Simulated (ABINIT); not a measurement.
**Beyond one shot: WN2 (P-6m2)**

Aim: iterate the self-energy on WN2 (P-6m2) and follow the gap from cycle to cycle.

Program: ABINIT 10.8.3. Level of theory: LDA and many-body steps on it, plane waves. Results are calculated unless marked as measured.

This is a report of a sequence of runs, with most program output left out.

## Step 1: The structure

Symmetry: P-6m2, No. 187, hexagonal system. The conventional cell has a = 2.916 Å, b = 2.916 Å, c = 3.901 Å, α = 90.00°, β = 90.00°, γ = 120.00°. W has 6 N at 2.09 Å nearest. Nearest to N lie 1 N at 1.42 Å and 3 W at 2.09 Å. Farther neighbours and most contacts between anions are not listed.

The cell and positions are those that the Materials Project relaxed with its own functionals (PBE, PBE+U or r2SCAN), kept fixed. Spin-orbit coupling is left out unless a step names it.

## Step 2: Empty states on the mesh, 3×3×4 mesh, 35 bands

This step: ABINIT 10.8.3; DFT, LDA, plane waves, norm-conserving pseudopotentials.

The sums over transitions need many empty states on a uniform mesh; this step solves for them.

File run.abi:

```
acell 3*1.0 Angstrom
rprim 
  2.916411721865 -0.000000000017 0.000000000000
  -1.458205860918 2.525686639039 0.000000000000
  0.000000000000 0.000000000000 3.901108730000
ntypat 2
znucl 74 7
natom 3
typat 1 2 2
xred 
  0.666666666667 0.333333333333 0.500000000000
  0.000000000000 -0.000000000000 0.818249040000
  0.000000000000 -0.000000000000 0.181750960000
pp_dirpath "pseudos"
pseudos "W.upf, N.upf"
ecut 36
ngkpt 3 3 4
nshiftk 1
shiftk 0 0 0
kptopt 1
chksymbreak 0
iscf -2
irdden 1
istwfk *1
nband 35
nbdbuf 4
tolwfr 1e-09
nstep 60
prtvol 0
indata_prefix "in"
outdata_prefix "out"
tmpdata_prefix "tmp"
```

The run is started by

```console
$ OMP_NUM_THREADS=1 mpirun -n 4 abinit run.abi > log
```

Wall time 6.4 s (4 MPI ranks of Arm Neoverse V1, shared host); peak memory 0.29 GiB.

This step gave:

```yaml
gap: 1.260 eV
k_of_the_valence_top: 0.3333, 0.3333, 0.5
k_of_the_conduction_bottom: 0.3333, 0.3333, 0
least_direct_gap: 1.652 eV
k_points_computed: 9
lowest_point_of_the_top_converged_band_above_the_valence_top: 31.53 eV
```

On this mesh the gap is 1.260 eV.

The density comes from a self-consistent run that is not shown.

## Step 3: Screening, 3×3×4 mesh, 31 bands, screening to 106.1 eV

The RPA dielectric matrix is built and inverted for each q.

This step: RPA screening on LDA, plane waves, norm-conserving pseudopotentials.

run.abi, as its differences from that of step 2:

```diff
@@ -21,10 +21,11 @@
 chksymbreak 0
-iscf -2
-irdden 1
 istwfk *1
-nband 35
-nbdbuf 4
-tolwfr 1e-09
-nstep 60
-prtvol 0
+occopt 1
+irdwfk 1
+optdriver 3
+nband 31
+ecuteps 3.9
+inclvkb 2
+awtr 1
+symchi 1
 indata_prefix "in"
```

Run time: 4.4 s. Hardware: 4 MPI ranks; peak memory 0.45 GiB.

This step gave:

```
ε∞ with local fields, on this mesh, along the program's q direction : 17.23
the same without local fields                                       : 18.55
plasma frequency                                                    : 33.94 eV
plane waves in the screening matrix                                 : 73
```

Local fields lower ε∞ by 7 %. On a Γ-centred mesh this coarse the value itself is usually too large, while a short band sum pulls it down.

## Step 4: G0W0

The self-energy is evaluated for the states that the input lists, and the levels follow from it, in one-shot runs by the linearised quasiparticle equation.

This step: G0W0 on LDA, plane waves, norm-conserving pseudopotentials.

run.abi, as its differences from that of step 3:

```diff
@@ -24,8 +24,19 @@
 irdwfk 1
-optdriver 3
+optdriver 4
 nband 31
+gwcalctyp 0
+ecutsigx 36
+symsigma 1
+nkptgw 3
+kptgw 
+  0.3333333333 0.3333333333 0.5000000000
+  0.3333333333 0.3333333333 0.0000000000
+  0.0000000000 0.0000000000 0.0000000000
+bdgw 
+  11 14
+  11 14
+  10 14
 ecuteps 3.9
-inclvkb 2
-awtr 1
-symchi 1
+irdscr 1
+ppmodel 1
 indata_prefix "in"
```

It took 3 s on 4 MPI ranks; peak memory 0.09 GiB.

Numbers from this step:

```yaml
g0w0_gap_on_the_points_computed: 1.725 eV
starting_gap_on_the_mesh: 1.260 eV
k_of_the_valence_top: 0.3333, 0.3333, 0.5
k_of_the_conduction_bottom: 0.3333, 0.3333, 0
z_at_the_valence_top: 0.812
z_at_the_conduction_bottom: 0.821
least_direct_g0w0_gap_on_the_computed_points: 2.019 eV
```

The gap on the mesh goes from 1.26 eV to 1.72 eV, a correction of +0.46 eV.

## Step 5: evGW0, cycle 1

This step: evGW0 on LDA, plane waves, norm-conserving pseudopotentials.

run.abi, as its differences from that of step 4:

```diff
@@ -26,14 +26,26 @@
 nband 31
-gwcalctyp 0
+gwcalctyp 10
 ecutsigx 36
 symsigma 1
-nkptgw 3
+nkptgw 9
 kptgw 
+  0.0000000000 0.0000000000 0.0000000000
+  0.3333333333 0.0000000000 0.0000000000
+  0.3333333333 0.3333333333 0.0000000000
+  0.0000000000 0.0000000000 0.2500000000
+  0.3333333333 0.0000000000 0.2500000000
+  0.3333333333 0.3333333333 0.2500000000
+  0.0000000000 0.0000000000 0.5000000000
+  0.3333333333 0.0000000000 0.5000000000
   0.3333333333 0.3333333333 0.5000000000
-  0.3333333333 0.3333333333 0.0000000000
-  0.0000000000 0.0000000000 0.0000000000
 bdgw 
-  11 14
-  11 14
-  10 14
+  6 17
+  6 17
+  6 17
+  6 17
+  6 17
+  6 17
+  6 17
+  6 17
+  6 17
 ecuteps 3.9
```

Wall time 9.5 s (4 MPI ranks); peak memory 0.58 GiB; 38 s of CPU time.

This step gave:

```
quasiparticle gap on the mesh                         : 1.810 eV
gap of the density functional on the mesh             : 1.260 eV
k of the valence top                                  : 0.3333, 0.3333, 0.5
k of the conduction bottom                            : 0.3333, 0.3333, 0
Z at the valence top                                  : 0.812
Z at the conduction bottom                            : 0.821
least direct quasiparticle gap on the computed points : 2.091 eV
```

Against G0W0 in ABINIT (3×3×4 mesh, 31 bands, screening to 106.1 eV, Godby-Needs plasmon pole), the gap moves by +0.085 eV. This first cycle still uses the starting levels; it takes the full correction, at all points of the mesh, and its linearised value is 1.725 eV.

## Step 6: evGW0, cycle 2

The corrected levels of the last cycle go back in.

run.abi, as its differences from that of step 5:

```diff
@@ -53,2 +53,3 @@
 ppmodel 1
+irdqps 1
 indata_prefix "in"
```

Run time: 9.5 s. Hardware: 4 MPI ranks; peak memory 0.58 GiB; 38 s of CPU time.

This step gave:

| Property | Result |
| --- | --- |
| quasiparticle gap on the mesh | 1.739 eV |
| gap of the density functional on the mesh | 1.260 eV |
| k of the valence top | 0.3333, 0.3333, 0.5 |
| k of the conduction bottom | 0.3333, 0.3333, 0 |
| least direct quasiparticle gap on the computed points | 2.046 eV |

Against the cycle before, the gap moves by −0.071 eV.

## Step 7: evGW0, cycle 3

run.abi is that of step 6.

Wall time 9.6 s (4 MPI ranks); peak memory 0.58 GiB; 38 s of CPU time.

This step gave:

```
quasiparticle gap on the mesh                         : 1.747 eV
gap of the density functional on the mesh             : 1.260 eV
k of the valence top                                  : 0.3333, 0.3333, 0.5
k of the conduction bottom                            : 0.3333, 0.3333, 0
least direct quasiparticle gap on the computed points : 2.049 eV
```

Against the cycle before, the gap moves by +0.008 eV.

## Step 8: Screening, 3×3×4 mesh, 31 bands, screening to 106.1 eV

This step: RPA screening on LDA, plane waves, norm-conserving pseudopotentials.

File run.abi:

```
acell 3*1.0 Angstrom
rprim 
  2.916411721865 -0.000000000017 0.000000000000
  -1.458205860918 2.525686639039 0.000000000000
  0.000000000000 0.000000000000 3.901108730000
ntypat 2
znucl 74 7
natom 3
typat 1 2 2
xred 
  0.666666666667 0.333333333333 0.500000000000
  0.000000000000 -0.000000000000 0.818249040000
  0.000000000000 -0.000000000000 0.181750960000
pp_dirpath "pseudos"
pseudos "W.upf, N.upf"
ecut 36
ngkpt 3 3 4
nshiftk 1
shiftk 0 0 0
kptopt 1
chksymbreak 0
istwfk *1
occopt 1
irdwfk 1
optdriver 3
nband 31
ecuteps 3.9
inclvkb 2
awtr 1
symchi 1
gwcalctyp 10
mbpt_sciss 0.788 eV
nqptdm 1
qptdm 
  0 0 0
indata_prefix "in"
outdata_prefix "out"
tmpdata_prefix "tmp"
```

Run time: 3 s. Hardware: 4 MPI ranks; peak memory 0.31 GiB.

This step gave:

```yaml
eps_infinity_with_local_fields_on_this_mesh_along_the_program_s_q_direction: 14.50
the_same_without_local_fields: 15.43
plasma_frequency: 33.94 eV
plane_waves_in_the_screening_matrix: 73
```

This screening uses the functional's bands under a rigid shift, the mean opening of the cycle before.

## Step 9: Screening, 3×3×4 mesh, 31 bands, screening to 106.1 eV

This step: RPA screening on LDA from quasiparticle energies, plane waves, norm-conserving pseudopotentials.

run.abi, as its differences from that of step 8:

```diff
@@ -30,7 +30,14 @@
 symchi 1
+irdqps 1
 gwcalctyp 10
-mbpt_sciss 0.788 eV
-nqptdm 1
+nqptdm 8
 qptdm 
-  0 0 0
+  0.3333333333 0.0000000000 0.0000000000
+  0.3333333333 0.3333333333 0.0000000000
+  0.0000000000 0.0000000000 0.2500000000
+  0.3333333333 0.0000000000 0.2500000000
+  0.3333333333 0.3333333333 0.2500000000
+  0.0000000000 0.0000000000 0.5000000000
+  0.3333333333 0.0000000000 0.5000000000
+  0.3333333333 0.3333333333 0.5000000000
 indata_prefix "in"
```

File mrgscr.stdin:

```
2
merged
q0_SCR
out_SCR
1
```

The run is started by

```console
$ OMP_NUM_THREADS=1 mpirun -n 4 abinit run.abi > log; mrgscr < mrgscr.stdin
```

Elapsed: 3.8 s, on 4 MPI ranks; peak memory 0.39 GiB; 15 s of CPU time.

This step gave:

```yaml
plasma_frequency: 33.94 eV
plane_waves_in_the_screening_matrix: 73
```

This screening reads the quasiparticle levels of the cycle before.

## Step 10: evGW, cycle 1

This step: evGW on LDA, plane waves, norm-conserving pseudopotentials.

run.abi, as its differences from that of step 9:

```diff
@@ -24,12 +24,10 @@
 irdwfk 1
-optdriver 3
+optdriver 4
 nband 31
-ecuteps 3.9
-inclvkb 2
-awtr 1
-symchi 1
-irdqps 1
 gwcalctyp 10
-nqptdm 8
-qptdm 
+ecutsigx 36
+symsigma 1
+nkptgw 9
+kptgw 
+  0.0000000000 0.0000000000 0.0000000000
   0.3333333333 0.0000000000 0.0000000000
@@ -42,2 +40,16 @@
   0.3333333333 0.3333333333 0.5000000000
+bdgw 
+  6 17
+  6 17
+  6 17
+  6 17
+  6 17
+  6 17
+  6 17
+  6 17
+  6 17
+ecuteps 3.9
+irdscr 1
+ppmodel 1
+irdqps 1
 indata_prefix "in"
```

The run is started by

```console
$ OMP_NUM_THREADS=1 mpirun -n 4 abinit run.abi > log
```

Elapsed: 9.5 s, on 4 MPI ranks; peak memory 0.58 GiB.

This step gave:

| Property | Result |
| --- | --- |
| quasiparticle gap on the mesh | 1.815 eV |
| gap of the density functional on the mesh | 1.260 eV |
| k of the valence top | 0.3333, 0.3333, 0.5 |
| k of the conduction bottom | 0.3333, 0.3333, 0 |
| least direct quasiparticle gap on the computed points | 2.135 eV |

Against G0W0 in ABINIT (3×3×4 mesh, 31 bands, screening to 106.1 eV, Godby-Needs plasmon pole), the gap moves by +0.090 eV.

## Step 11: Screening, 3×3×4 mesh, 31 bands, screening to 106.1 eV

This step: RPA screening on LDA, plane waves, norm-conserving pseudopotentials.

File run.abi:

```
acell 3*1.0 Angstrom
rprim 
  2.916411721865 -0.000000000017 0.000000000000
  -1.458205860918 2.525686639039 0.000000000000
  0.000000000000 0.000000000000 3.901108730000
ntypat 2
znucl 74 7
natom 3
typat 1 2 2
xred 
  0.666666666667 0.333333333333 0.500000000000
  0.000000000000 -0.000000000000 0.818249040000
  0.000000000000 -0.000000000000 0.181750960000
pp_dirpath "pseudos"
pseudos "W.upf, N.upf"
ecut 36
ngkpt 3 3 4
nshiftk 1
shiftk 0 0 0
kptopt 1
chksymbreak 0
istwfk *1
occopt 1
irdwfk 1
optdriver 3
nband 31
ecuteps 3.9
inclvkb 2
awtr 1
symchi 1
gwcalctyp 10
mbpt_sciss 0.877 eV
nqptdm 1
qptdm 
  0 0 0
indata_prefix "in"
outdata_prefix "out"
tmpdata_prefix "tmp"
```

Run time: 3.1 s. Hardware: 4 MPI ranks; peak memory 0.34 GiB.

This step gave:

```yaml
eps_infinity_with_local_fields_on_this_mesh_along_the_program_s_q_direction: 14.26
the_same_without_local_fields: 15.16
plasma_frequency: 33.94 eV
plane_waves_in_the_screening_matrix: 73
```

This screening uses the functional's bands under a rigid shift, the mean opening of the cycle before.

## Step 12: Screening, 3×3×4 mesh, 31 bands, screening to 106.1 eV

This step: RPA screening on LDA from quasiparticle energies, plane waves, norm-conserving pseudopotentials.

run.abi, as its differences from that of step 11:

```diff
@@ -30,7 +30,14 @@
 symchi 1
+irdqps 1
 gwcalctyp 10
-mbpt_sciss 0.877 eV
-nqptdm 1
+nqptdm 8
 qptdm 
-  0 0 0
+  0.3333333333 0.0000000000 0.0000000000
+  0.3333333333 0.3333333333 0.0000000000
+  0.0000000000 0.0000000000 0.2500000000
+  0.3333333333 0.0000000000 0.2500000000
+  0.3333333333 0.3333333333 0.2500000000
+  0.0000000000 0.0000000000 0.5000000000
+  0.3333333333 0.0000000000 0.5000000000
+  0.3333333333 0.3333333333 0.5000000000
 indata_prefix "in"
```

mrgscr.stdin is that of step 9.

The run is started by

```console
$ OMP_NUM_THREADS=1 mpirun -n 4 abinit run.abi > log; mrgscr < mrgscr.stdin
```

Elapsed: 3.8 s, on 4 MPI ranks; peak memory 0.39 GiB; 15 s of CPU time.

Numbers from this step:

```yaml
plasma_frequency: 33.94 eV
plane_waves_in_the_screening_matrix: 73
```

This screening reads the quasiparticle levels of the cycle before.

## Step 13: evGW, cycle 2

This step: evGW on LDA, plane waves, norm-conserving pseudopotentials.

run.abi, as its differences from that of step 12:

```diff
@@ -24,12 +24,10 @@
 irdwfk 1
-optdriver 3
+optdriver 4
 nband 31
-ecuteps 3.9
-inclvkb 2
-awtr 1
-symchi 1
-irdqps 1
 gwcalctyp 10
-nqptdm 8
-qptdm 
+ecutsigx 36
+symsigma 1
+nkptgw 9
+kptgw 
+  0.0000000000 0.0000000000 0.0000000000
   0.3333333333 0.0000000000 0.0000000000
@@ -42,2 +40,16 @@
   0.3333333333 0.3333333333 0.5000000000
+bdgw 
+  6 17
+  6 17
+  6 17
+  6 17
+  6 17
+  6 17
+  6 17
+  6 17
+  6 17
+ecuteps 3.9
+irdscr 1
+ppmodel 1
+irdqps 1
 indata_prefix "in"
```

The run is started by

```console
$ OMP_NUM_THREADS=1 mpirun -n 4 abinit run.abi > log
```

Run time: 9.5 s. Hardware: 4 MPI ranks; peak memory 0.58 GiB.

Numbers from this step:

* quasiparticle gap on the mesh: 1.817 eV
* gap of the density functional on the mesh: 1.260 eV
* k of the valence top: 0.3333, 0.3333, 0.5
* k of the conduction bottom: 0.3333, 0.3333, 0
* least direct quasiparticle gap on the computed points: 2.137 eV

Against the cycle before, the gap moves by +0.002 eV.

## Step 14: The runs together

Times are wall times on 4 MPI ranks of Arm Neoverse V1, shared host, good to a factor of about two. A run's time includes the screening step that it read.

```
           run   mesh  bands  screening cutoff (eV)  DFT gap (eV)  gap on the mesh (eV)  direct (eV)  ε∞ used   time
          G0W0  3×3×4     31                  106.1         1.260                 1.725        2.019    17.23  7.4 s
evGW0, cycle 1  3×3×4     31                  106.1         1.260                 1.810        2.091    17.23   14 s
evGW0, cycle 2  3×3×4     31                  106.1         1.260                 1.739        2.046    17.23   14 s
evGW0, cycle 3  3×3×4     31                  106.1         1.260                 1.747        2.049    17.23   14 s
 evGW, cycle 1  3×3×4     31                  106.1         1.260                 1.815        2.135    14.50   16 s
 evGW, cycle 2  3×3×4     31                  106.1         1.260                 1.817        2.137    14.26   16 s
```

## Step 15: What came out

```json
{"G0W0": "1.725 eV", "evGW0, cycle 1": "1.810 eV", "evGW0, cycle 2": "1.739 eV", "evGW0, cycle 3": "1.747 eV", "evGW, cycle 1": "1.815 eV", "evGW, cycle 2": "1.817 eV", "known limits": "not at the basis limit; no spin-orbit coupling; coarse k mesh"}
```

What this shows: Only the bands that the input lists are updated; the others, empty or deep, keep the functional's energies or take a rigid shift. The evGW loop starts from the last levels of evGW0, so its cycles and time come on top of those. evGW0 ends at 1.75 eV, +0.02 eV from G0W0, after 3 cycles that took 29 s beside the first screening; the last moved the gap by 0.008 eV. evGW ends at 1.82 eV, +0.09 eV from G0W0, after 2 cycles that took 33 s beside the first screening; the last moved the gap by 0.002 eV. The first cycle of evGW0 takes the full correction, without the factor Z, so it overshoots the one-shot value. Bands and cutoff are finite, so the gap is not at the basis limit. The miss can reach some tenths of an eV and take either sign; the mesh is an error of its own. A denser mesh or path gives a starting gap of 1.18 eV: the GW mesh misses a band edge, so its gaps are not the fundamental one. The 3×3×4 mesh is coarse for this cell, which bears on the long-range parts of exchange and screening. In the updated screening the q = 0 part is built from Kohn-Sham bands under a rigid shift, the other q from the quasiparticle levels. The many-body steps are scalar-relativistic: spin-orbit coupling is not in them.

[Paths, hosts, dates, memory and timing lines, banners, echoed tables and standing remarks are left out of the program output.]

[Logs are printed without paths, hosts, clocks, repeated set-up lines and the standing remarks that a program may print on its own settings, such as how far it seeks lower states.]

[Runs of the session that timed out or met a known fault of the program may be left out.]

[Hosts, paths, dates, database ids (printed as entryN), source tags and the programs' standing remarks are cut or masked in the printed files.]

[G0W0 gaps are taken among the corrected bands and points alone; a level outside them can change the order at an edge.]

[Where the unnamed code stands beside ABINIT at settings called matched, ABINIT's density can come from a denser mesh and the files from another edition; pairs whose starting gaps differed by over 0.03 eV were left out, so agreement reads better than it is.]
